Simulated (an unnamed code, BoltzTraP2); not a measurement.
**CsH: band edges, effective masses and transport**

Aim: where do the bands of CsH have their extrema, how heavy are electrons and holes, and what Seebeck coefficient follows?

Main program and level: unnamed code; DFT PBEsol, scalar-relativistic, plane waves, PAW.

This is a report of a sequence of runs, with most program output left out.

The database entry behind the starting cell differs from later determinations by our own check (0.1 to 0.3 % short, probably kX units), so it need not match the best structure at ambient conditions.

## 1. The starting structure

The structure is cubic, space group Fm-3m (No. 225). The conventional cell has a = 6.376 Å, b = 6.376 Å, c = 6.376 Å, α = 90.00°, β = 90.00°, γ = 90.00°. Cs has 6 H at 3.19 Å nearest. H has 6 Cs at 3.19 Å nearest. Farther neighbours are not listed.

Coordinates:

```cif
data_structure
_symmetry_space_group_name_H-M 'Fm-3m'
_symmetry_Int_Tables_number 225
_cell_length_a 6.3760
_cell_length_b 6.3760
_cell_length_c 6.3760
_cell_angle_alpha 90.000
_cell_angle_beta 90.000
_cell_angle_gamma 90.000
_cell_volume 259.21
loop_
_atom_site_label
_atom_site_type_symbol
_atom_site_symmetry_multiplicity
_atom_site_Wyckoff_symbol
_atom_site_fract_x
_atom_site_fract_y
_atom_site_fract_z
_atom_site_occupancy
Cs1 Cs 4 a 0.00000 0.00000 0.00000 1
H1 H 4 b 0.50000 0.00000 0.00000 1
```

## 2. A first look on a coarse mesh

A cheap first run: it tells metal from semiconductor and sets the mesh and the occupations of what follows.

The input, input.yaml:

```yaml
crystal:
  lattice:
    - [0.0, 3.188, 3.188]
    - [3.188, 0.0, 3.188]
    - [3.188, 3.188, 0.0]
  atoms:
    - { symbol: Cs, position: [0.0, 0.0, 0.0] }
    - { symbol: H, position: [0.5, 0.5, 0.5] }
kpoints:
  mp_grid: { grid: [6, 6, 6] }
hamiltonian:
  xc: pbesol
scf:
  occupations: { method: gaussian, width: 0.05 }
output:
  forces: true
  stress: true
  eigenvalues: true
```

Started as:

```sh
$ dft run input.yaml --threads 2 --pin off --max-ram 5120MiB --backend cpu --events-out ev --progress --plain --runs-dir out
```

Wall time 0.52 s (2 threads of Intel Xeon Platinum 8375C at 2.90GHz (Ice Lake), shared host); peak memory 0.35 GiB.

This step gave:

```yaml
free_energy: -5601.7935 eV
pressure: -0.5227 GPa
energy_per_atom: -2800.8967 eV
volume_per_atom: 32.40 Å³
vbm_k: 0, 0, -0.5
cbm_k: 0, 0, -0.5
gap_on_the_ground_state_mesh: 2.146 eV
direct_gap_on_the_ground_state_mesh: 2.146 eV
```

The cell starts near rest (-0.5 GPa), and the mesh shows a gap of 2.15 eV.

## 3. Run at the given cell

The cell keeps its given size, so that the results do not carry the functional's error in volume. Symmetry or small forces leave the ions in place.

input.yaml, the sections that differ from step 2:

```yaml
kpoints:
  mp_grid: { grid: [8, 8, 8] }
scf:
  occupations: { method: gaussian, width: 0.02 }
output:
  forces: true
  stress: true
  eigenvalues: true
  populations: true
  write_density: true
  write_potential: true
  elf: true
  volumetric_format: npy
# crystal, hamiltonian: as in step 2
```

Elapsed: 0.79 s, on 2 threads; peak memory 0.39 GiB.

This step gave:

* pressure: -0.5232 GPa
* energy per atom: -2800.8968 eV

Valence density in the ac plane of the conventional cell at fractional y = 0.000, with atoms of Cs and H within 0.2 Å of it. It is the smooth field of the valence electrons, not physical close to the nuclei.

Ten even steps from '0' (0.0 e/Å³) to '9' (1.2 e/Å³), each cell a mean:
```
377300015731001584
885200011210001378
642000000000000135
110000000000000011
000000000000000000
000000023321000000
100000257863100001
320001487686200013
931001683068300027
731001584377300015
210001378885200011
000000135642000000
000000011110000000
000000000000000000
321000000000000023
863100001100000257
686200013320001487
068300027931001683
```
Columns run along a (6.4 Å), rows up along c (6.4 Å), edges of the conventional cell, whose origin can differ from the input's. Atoms in or near the plane, at fractional coordinates: Cs at (0.00, 0.00), Cs at (0.50, 0.50), H at (0.50, 0.00), H at (0.00, 0.50).

Electrostatic potential energy in the ac plane of the conventional cell at fractional y = 0.000, with atoms of Cs and H within 0.2 Å of it. With pseudopotentials it is smooth inside the atoms' cores, unlike the true potential.

Values in eV, 10 rows by 16 columns, each cell a mean:
```
-20 -21 -14   1   6   8   7  -1  -6   5   8   7   4  -7 -20 -21
-11  -7   0   4   6   7   8   8   8   8   7   7   5   2  -4 -10
  5   5   6   6   6   5   4   3   3   4   5   6   6   6   6   5
  7   8   8   7   5   0  -9 -16 -17 -13  -3   3   6   7   8   8
-13   3   8   7   3  -9 -22 -19 -18 -21 -16   0   6   8   7  -7
 -6   5   8   7   4  -7 -20 -21 -20 -21 -14   1   6   8   7  -1
  8   8   7   7   5   2  -4 -10 -11  -7   0   4   6   7   8   8
  3   4   5   6   6   6   6   5   5   5   6   6   6   5   4   3
-17 -13  -3   3   6   7   8   8   7   8   8   7   5   0  -9 -16
-18 -21 -16   0   6   8   7  -7 -13   3   8   7   3  -9 -22 -19
```
Columns run along a (6.4 Å; values clipped at the 3rd and 97th percentile), rows up along c (6.4 Å), edges of the conventional cell, whose origin can differ from the input's. Atoms in or near the plane, at fractional coordinates: Cs at (0.00, 0.00), Cs at (0.50, 0.50), H at (0.50, 0.00), H at (0.00, 0.50).

ELF in the ac plane of the conventional cell at fractional y = 0.000, with atoms of Cs and H within 0.2 Å of it. It is the smooth field of the valence electrons, not physical close to the nuclei.

Values, 10 rows by 16 columns, each cell a mean:
```
0.40 0.73 0.86 0.54 0.13 0.48 0.96 1.00 1.00 0.99 0.77 0.16 0.31 0.79 0.82 0.50
0.80 0.77 0.60 0.23 0.05 0.20 0.48 0.57 0.58 0.53 0.32 0.06 0.11 0.46 0.71 0.79
0.23 0.18 0.10 0.03 0.02 0.10 0.24 0.34 0.35 0.30 0.17 0.05 0.02 0.06 0.15 0.22
0.79 0.75 0.50 0.10 0.16 0.59 0.82 0.84 0.82 0.83 0.72 0.33 0.07 0.28 0.69 0.78
1.00 1.00 0.80 0.17 0.34 0.82 0.80 0.34 0.21 0.62 0.86 0.58 0.14 0.51 0.98 1.00
1.00 0.99 0.77 0.16 0.31 0.79 0.82 0.50 0.40 0.73 0.86 0.54 0.13 0.48 0.96 1.00
0.58 0.53 0.32 0.06 0.11 0.46 0.71 0.79 0.80 0.77 0.60 0.23 0.05 0.20 0.48 0.57
0.35 0.30 0.17 0.05 0.02 0.06 0.15 0.22 0.23 0.18 0.10 0.03 0.02 0.10 0.24 0.34
0.82 0.83 0.72 0.33 0.07 0.28 0.69 0.78 0.79 0.75 0.50 0.10 0.16 0.59 0.82 0.84
0.21 0.62 0.86 0.58 0.14 0.51 0.98 1.00 1.00 1.00 0.80 0.17 0.34 0.82 0.80 0.34
```
Columns run along a (6.4 Å), rows up along c (6.4 Å), edges of the conventional cell, whose origin can differ from the input's. Atoms in or near the plane, at fractional coordinates: Cs at (0.00, 0.00), Cs at (0.50, 0.50), H at (0.50, 0.00), H at (0.00, 0.50).

## 4. Band mesh and path

Transport needs the bands over the whole zone. They are solved at fixed density on 18×18×18 points, with empty bands.

input.yaml, the sections that differ from step 3:

```yaml
kpoints:
  mp_grid: { grid: [8, 8, 8] }
  band_path:
    path:
      - [[0.0, 0.0, 0.0], [0.5, 0.0, 0.5], [0.625, 0.25, 0.625]]
      - [[0.375, 0.375, 0.75], [0.0, 0.0, 0.0], [0.5, 0.5, 0.5], [0.5, 0.25, 0.75], [0.5, 0.0, 0.5]]
    npoints: 8
scf:
  occupations: { method: gaussian, width: 0.01 }
  n_extra_bands: 8
output:
  eigenvalues: true
  boltztrap: { nscf_kmesh: [18, 18, 18] }
checkpoint:
  read: start.run
  write: ck
  compress: false
  write_wavefunctions: false
  write_every: 100000
# crystal, hamiltonian: as in step 3
```

Wall time 2.4 s (2 threads); peak memory 0.37 GiB; 4.6 s of CPU time.

The electronic bands at the labelled points (eV, zero at the Fermi level of the run; v1 is the highest filled band, c1 the lowest empty one):

| point | v1 | c1 | c2 | c3 | c4 |
| --- | --- | --- | --- | --- | --- |
| Γ | -2.85 | 4.07 | 4.07 | 4.07 | 4.74 |
| halfway | -2.09 | 2.73 | 3.13 | 4.88 | 4.88 |
| X | -2.25 | 1.99 | 4.42 | 6.89 | 6.93 |
| halfway | -2.13 | 2.11 | 4.16 | 5.93 | 5.96 |
| U | -1.85 | 2.27 | 3.66 | 5.08 | 5.52 |
| jump to K | -1.85 | 2.27 | 3.66 | 5.08 | 5.52 |
| halfway | -1.80 | 2.48 | 3.01 | 4.33 | 4.87 |
| Γ | -2.85 | 4.07 | 4.07 | 4.07 | 4.74 |
| halfway | -2.02 | 2.44 | 4.09 | 4.09 | 4.69 |
| L | -1.07 | 1.07 | 3.60 | 3.60 | 5.98 |
| halfway | -1.47 | 1.86 | 3.33 | 4.21 | 6.24 |
| W | -1.81 | 3.01 | 3.01 | 4.00 | 7.23 |
| halfway | -2.04 | 2.27 | 3.93 | 4.91 | 7.13 |
| X | -2.25 | 1.99 | 4.42 | 6.89 | 6.93 |

The path shows a direct gap of 2.15 eV (valence top at L, conduction bottom at L).

## 5. Curvature at the band edges

The curvature is taken from levels at small steps around each extremum, in 13 directions and at two step lengths.

input.yaml, the sections that differ from step 4:

```yaml
kpoints:
  mp_grid: { grid: [8, 8, 8] }
output:
  eigenvalues: true
  eigenstates:
    kpoints:
      - [0.0, 0.0, -0.5]
      - [0.0, 0.004059088, -0.495940912]
      - [0.004059088, 0.0, -0.495940912]
      - [0.004059088, 0.004059088, -0.5]
      - [0.002870208, 0.002870208, -0.494259583]
      - [-0.002870208, 0.002870208, -0.5]
      - [0.002870208, 0.005740417, -0.497129792]
      - [-0.002870208, 0.0, -0.497129792]
      [... 151 more points cut here ...]
# crystal, hamiltonian, scf, checkpoint: as in step 4
```

Wall time 1.9 s (2 threads); peak memory 0.39 GiB; 3.5 s of CPU time.

This step gave:

| Quantity | Value |
| --- | --- |
| gap | 2.146 eV |
| least direct gap at the extrema | 2.146 eV |

Principal masses from central differences at 0.008 and 0.03 1/Å; none where several bands meet, where no mass tensor could be fitted or where the gap at the point is too small for a parabola. Band extrema:

| band | point | k1 | k2 | k3 | valleys in the zone | degeneracy | E - E_VBM (eV) | direct gap there (eV) | m1 (m_e) | m2 (m_e) | m3 (m_e) | DOS mass of one valley (m_e) | conductivity mass (m_e) | non-parabolicity (1/eV) |
| --- | --- | --- | --- | --- | --- | --- | --- | --- | --- | --- | --- | --- | --- | --- |
| conduction | L | 0 | 0 | -0.5 | 4 | 1 | 2.146 | 2.146 | 0.367 | 0.507 | 0.507 | 0.455 | 0.449 | - |
| conduction | X | 0 | -0.5 | -0.5 | 3 | 1 | 3.058 | 4.233 | 0.801 | 0.801 | 1.2 | 0.915 | 0.9 | - |
| valence | L | 0 | 0 | -0.5 | 4 | 1 | 0 | 2.146 | 0.468 | 0.869 | 0.869 | 0.707 | 0.676 | - |

Cartesian directions of the cell. Directional masses, by row:

```csv
band,point,branch from the edge,offset from the edge (eV),m along 100 (m_e),m along 010 (m_e),m along 001 (m_e),m along 110 (m_e),m along 101 (m_e),m along 011 (m_e),m along 111 (m_e)
conduction,L,1,0,0.45,0.45,0.45,0.404,0.507,0.507,0.486
conduction,X,1,0,1.2,0.799,0.799,0.959,0.959,0.802,0.9
valence,L,1,0,0.679,0.679,0.679,0.553,0.868,0.868,0.793
```

Band alignment, in eV, zero at the valence-band maximum:

```csv
,energy (eV)
conduction L,2.15
conduction X,3.06
valence L,0.00
```

The refined gap is 2.146 eV, within a few meV of the value on the ground-state mesh. Spin–orbit coupling is left out, and with these heavy atoms it can move the edges and change the masses.

(Continued in part 2 of 2.)

[Launcher and loader lines and one remark on files are left out of these logs.]

[Logs are printed without paths, hosts, clocks, repeated set-up lines and the standing remarks that a program may print on its own settings, such as how far it seeks lower states.]

[Hosts, paths, dates, database ids (printed as entryN), source tags and the programs' standing remarks are cut or masked in the printed files.]
